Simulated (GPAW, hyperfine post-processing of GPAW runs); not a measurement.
# Reading the 17O spectrum of Li2MnO3

Calculated values: DFT, revPBE+U, plane-wave PAW, GPAW setups, collinear spin, scalar-relativistic (GPAW), contact and point-dipole shifts scaled to 340 K with Θ = 0 K (a pure Curie law); spin-only moments, above the ordering temperature.

```cif
data_structure
_symmetry_space_group_name_H-M 'P 1'
_symmetry_Int_Tables_number 1
_cell_length_a 4.9126
_cell_length_b 4.9126
_cell_length_c 5.0117
_cell_angle_alpha 99.556
_cell_angle_beta 99.556
_cell_angle_gamma 119.946
_cell_volume 98.87
loop_
_atom_site_label
_atom_site_type_symbol
_atom_site_fract_x
_atom_site_fract_y
_atom_site_fract_z
_atom_site_occupancy
Mn1 Mn 0.16703 0.83297 0.00000 1
Mn2 Mn 0.83297 0.16703 0.00000 1
O3 O 0.57698 0.92932 0.22881 1
O4 O 0.07068 0.42302 0.77119 1
O5 O 0.42302 0.07068 0.77119 1
O6 O 0.92932 0.57698 0.22881 1
O7 O 0.77526 0.77526 0.76776 1
O8 O 0.22474 0.22474 0.23224 1
Li9 Li 0.66111 0.33889 0.50000 1
Li10 Li 0.33889 0.66111 0.50000 1
Li11 Li 0.00000 0.00000 0.50000 1
Li12 Li 0.50000 0.50000 0.00000 1
```

17O MAS at 11.7 T (67.6 MHz), 40 kHz, 340 K; contact and dipolar shift alone, no orbital or quadrupolar part; lines under 1.5 % of the strongest are left out. NMR lines, with heights relative to the strongest:

```
position (ppm)  intensity
         391.1        4.7
         438.8        2.8
         983.2         12
        1030.9         10
        1575.2         23
        1622.9         25
        2167.3         16
        2215.0         48
        2759.4         26
        2807.1         27
        3351.5         50
        3399.2         51
        3943.6         25
        3991.2        100
        4535.6        6.4
        4583.3         53
        5175.4         12
        5767.5        2.8
```

Q: Find the isotropic shifts among the lines and assign them to the O sites.

Sidebands are spaced by 592 ppm (the spinning rate over the resonance of 67.6 MHz). An isotropic line need not be the tallest: it is the area-weighted centre of its own family of sidebands, and the one that stays put when the rate is changed. Isotropic shifts: 3399 ppm for atom 3 and the 3 atoms equivalent to it (bonded to 2 Mn at 1.92 Å), reduced anisotropy -2444 ppm; 2759 ppm for atom 7 and the 1 atom equivalent to it (bonded to 2 Mn at 1.93 Å), reduced anisotropy -2387 ppm. The families' total areas stand as 2:1, which settles the match.

The run (GPAW, SCF, revPBE+U, spin-polarised, Li2MnO3, 12 atoms, k-mesh 5×5×4, cutoff 500 eV) took 1.7 min on 4 MPI ranks of Arm Neoverse V1, shared host.

[Logs are printed without paths, hosts, clocks, repeated set-up lines and the standing remarks that a program may print on its own settings, such as how far it seeks lower states.]

[Hosts, paths, dates, database ids (printed as entryN), source tags and the programs' standing remarks are cut or masked in the printed files.]
